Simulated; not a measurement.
# Angle-resolved view of the (001) face of hcp Lu (6-atom slab)

How far below the vacuum do the levels of the (001) face of hcp Lu (6-atom slab) lie, and where along the normal do they sit?

Method: DFT, PBE, plane-wave PAW, default files, scalar-relativistic, in the first sound run; inputs show where later runs differ.

This is a report of a sequence of runs, with most program output left out.

## 1. Set-up

The structure is hexagonal, space group P6_3/mmc (No. 194). The conventional cell has a = 3.503 Å, b = 3.503 Å, c = 5.551 Å, α = 90.00°, β = 90.00°, γ = 120.00°. Lu has 12 Lu at 3.43 to 3.50 Å nearest.

## 2. The crystal that the slab is cut from

The crystal itself, as given and without relaxation, is the reference for what the surface changes.

Input file input.yaml:

```yaml
crystal:
  lattice:
    - [3.5031, 0.0, 0.0]
    - [-1.75155, 3.033773592, 0.0]
    - [0.0, 0.0, 5.5509]
  atoms:
    - { symbol: Lu, position: [0.6666666667, 0.3333333333, 0.75] }
    - { symbol: Lu, position: [0.3333333333, 0.6666666667, 0.25] }
kpoints:
  mp_grid: { grid: [12, 12, 8] }
scf:
  occupations: { method: fermi_dirac, width: 0.05 }
  n_extra_bands: 12
hamiltonian:
  xc: pbe
  pseudopotentials: { kind: paw }
output:
  forces: true
  stress: true
  dos:
    projected: true
    de: 0.05
    e_range: [-30, 12]
    nscf_kmesh: { grid: [18, 18, 10] }
```

Launch:

```console
$ dft run input.yaml --threads 4 --pin off --max-ram 14336MiB --backend cpu --events-out ev --progress --plain --runs-dir out
```

The job ended after 9 s (4 threads of Arm Neoverse V1, shared host; peak memory 0.49 GiB; 35 s of CPU time).

Numbers from this step:

```yaml
free_energy: -29464.8605 eV
energy_at_zero_smearing: -29464.8458 eV
smearing_term_ts: 0.02945 eV
fermi_energy: 13.52 eV
symmetry_operations: 24
pressure: -0.5825 GPa
zero_of_energy: Fermi level
share_of_occupied_states_in_no_projected_shell: 0.0028 of the occupied states in the window
dos_at_the_fermi_level: 3.761 states/eV/cell
```

The DOS has structure finer than the step of the table below, so its rows give means over 1 eV, whole bins alone (the curve runs from -28.6 to 7.78 eV). Peaks (eV: height): total -26.7: 44.6, -4.9: 270; Lu 4f -4.9: 269; Lu 5d 0.1: 3.63, 1.5: 3.79, 2.6: 3.44, 5.9: 2.95; Lu 6s -2.3: 0.493, 1.3: 0.275, 6.7: 0.785, 7.1: 1.60; Lu 6p* 0.1: 0.396, 1.3: 0.526, 5.9: 0.417, 6.9: 0.411.

* holds the states left over by the projection beside any projected weight of its own. DOS against E, zero at the Fermi level; means over each step; values in states/eV/cell:

```csv
E (eV),total,Lu 4f,Lu 5d,Lu 6s,Lu 6p*,Lu 5p
-28,0,0,0,0,0,0
-27,12.0,3.6e-4,0.108,0.0360,0,11.9
-26,0,0,0,0,0,0
-25,0,0,0,0,0,0
-24,0,0,0,0,0,0
-23,0,0,0,0,0,0
-22,0,0,0,0,0,0
-21,0,0,0,0,0,0
-20,0,0,0,0,0,0
-19,0,0,0,0,0,0
-18,0,0,0,0,0,0
-17,0,0,0,0,0,0
-16,0,0,0,0,0,0
-15,0,0,0,0,0,0
-14,0,0,0,0,0,0
-13,0,0,0,0,0,0
-12,0,0,0,0,0,0
-11,0,0,0,0,0,0
-10,0,0,0,0,0,0
-9,0,0,0,0,0,0
-8,0,0,0,0,0,0
-7,0,0,0,0,0,0
-6,0.0506,0,5.2e-4,0.0496,4.1e-4,0
-5,28.3,28.0,0.0427,0.237,0.00708,0
-4,0.447,0.00416,0.0973,0.334,0.0115,0
-3,0.766,0.00178,0.335,0.406,0.0235,0
-2,1.33,0.00277,0.931,0.358,0.0365,0
-1,1.56,0.00284,1.37,0.138,0.0446,0
0,3.02,0.00544,2.66,0.124,0.222,0
1,2.44,0.00452,2.11,0.114,0.218,0
2,3.08,0.00354,2.82,0.133,0.124,0
3,1.85,0.00196,1.77,0.0253,0.0560,0
4,1.52,0.00151,1.43,0.0390,0.0497,0
5,2.41,0.00164,2.00,0.258,0.151,0
6,3.36,0.00105,2.67,0.366,0.326,0
7,2.10,3.3e-4,1.03,0.693,0.372,0
```

Maxima picked by a test of local sharpness, so broad peaks and shoulders can be missing; peaks within 0.45 eV of a curve's cut are left out. Valence peaks, by row:

```csv
photon energy (eV),binding energy (eV),height (% of the maximum within 13 eV),main shell,its share (%)
21.2,4.95,51.05,Lu 4f,93.9
21.2,0.25,100,Lu 5d,99.63
150,4.95,100,Lu 4f,99.99
1487,26.85,5.105,Lu 5p,99.48
1487,4.95,100,Lu 4f,99.96
5950,26.85,63.93,Lu 5p,99.82
5950,4.95,100,Lu 4f,99.66
```

Recipe: projected DOS times atomic cross section and asymmetry factor (unpolarised light, 45° from the beam), occupied states only, Fermi edge at 20 K, a Lorentzian width of 0.2 eV growing by 0.03 eV per eV of binding energy, and a resolution of 0.2 eV. Curves are cut 10 eV under the photon energy, above any shell that the free atom's threshold puts out of reach, or at the lower edge of the window: 11.2 eV at 21.2 eV, 28.6 eV at 150 eV, 28.6 eV at 1486.7 eV and 28.6 eV at 5950 eV. Matrix elements of the solid and inelastic losses aren't modelled, nor non-dipole terms, which matter above 3 keV.

How the area divides among the shells (%):

```csv
shell,21.2 eV,150 eV,1486.7 eV,5950 eV
Lu 5p,0.0,2.8,10.9,58.6
Lu 5d,84.9,0.1,1.5,3.4
Lu 4f,14.8,97.1,87.4,37.2
```

At the Fermi level the DOS is 3.76 states/eV a cell, and on the broadened curves Lu 5d holds 88 % of the total there.

## 3. Relaxing the atoms

System of this step: Lu. The cell holds 6 atoms: 6 Lu. Cell: a = 3.503 Å, b = 3.503 Å, c = 26.877 Å, α = 90.0°, β = 90.0°, γ = 120.0°. It derives from Lu. How the cell was made: stoichiometric; both faces alike. Regions: L1, 1 atom (1 Lu); L2, 1 atom (1 Lu); L3, 1 atom (1 Lu); rest, 3 atoms (3 Lu). Vacuum lies along c.

Levels and vacuum steps follow bond lengths, so the atoms are relaxed first. 2 atoms are held to stand for the bulk.

Input file input.yaml:

```yaml
crystal:
  lattice:
    - [3.5031, 0.0, 0.0]
    - [-1.75155, 3.033773592, 0.0]
    - [0.0, 0.0, 26.87725]
  atoms:
    - { symbol: Lu, position: [0.333333333, 0.666666667, 0.758159782] }
    - { symbol: Lu, position: [0.666666667, 0.333333333, 0.654895869] }
    - { symbol: Lu, position: [0.333333333, 0.666666667, 0.551631956] }
    - { symbol: Lu, position: [0.666666667, 0.333333333, 0.448368044] }
    - { symbol: Lu, position: [0.333333333, 0.666666667, 0.345104131] }
    - { symbol: Lu, position: [0.666666667, 0.333333333, 0.241840218] }
kpoints:
  mp_grid: { grid: [12, 12, 1] }
scf:
  occupations: { method: fermi_dirac, width: 0.05 }
  n_extra_bands: 8
hamiltonian:
  xc: pbe
  pseudopotentials: { kind: paw }
output:
  forces: true
  write_potential: true
  volumetric_format: []
relax:
  f_tol: 0.03
  max_steps: 45
  constraints: [{ sites: [2, 3] }]
```

It took 26 s on 4 threads; peak memory 0.98 GiB; 1.7 min of CPU time.

Relaxation path:

```csv
step,energy less that of the first step (eV),largest force component (eV/Å)
1,0.0000,0.1615
2,-0.0156,0.0013
3,-0.0156,0.0015
```

Forces are held to the 12 operations that the run works with; a distortion that breaks them can't arise in this run.

The atoms that moved most (Å):

```csv
atom,dx,dy,dz,length
Lu1,0.000,0.000,-0.115,0.115
Lu6,0.000,0.000,0.115,0.115
Lu2,0.000,0.000,-0.030,0.030
Lu5,0.000,0.000,0.030,0.030
```

Final coordinates:

```xyz
6
Lattice="3.5031 0.0000 0.0000 -1.7516 3.0338 0.0000 0.0000 0.0000 26.8773" Properties=species:S:1:pos:R:3
Lu    0.0000    2.0225   20.2627
Lu    1.7516    1.0113   17.5716
Lu    0.0000    2.0225   14.8263
Lu    1.7516    1.0113   12.0509
Lu    0.0000    2.0225    9.3057
Lu    1.7516    1.0113    6.6146
```

This step gave:

```yaml
free_energy: -88393.0689 eV
energy_at_zero_smearing: -88393.0130 eV
smearing_term_ts: 0.1119 eV
fermi_energy: 7.227 eV
symmetry_operations: 12
work_function_upper_face: 3.378 eV
work_function_lower_face: 3.378 eV
```

The relaxation ends 2.6 meV an atom lower, with a largest force component of 0.0015 eV/Å on the free atoms.

(Part 1 of 3 ends here.)

[Logs are printed without paths, hosts, clocks, repeated set-up lines and the standing remarks that a program may print on its own settings, such as how far it seeks lower states.]

[Hosts, paths, dates, database ids (printed as entryN), source tags and the programs' standing remarks are cut or masked in the printed files.]

[Maps of the electrostatic potential energy from the program leave out the sawtooth potential of an applied field or a dipole correction, so their vacuum need not be flat; work functions include it.]
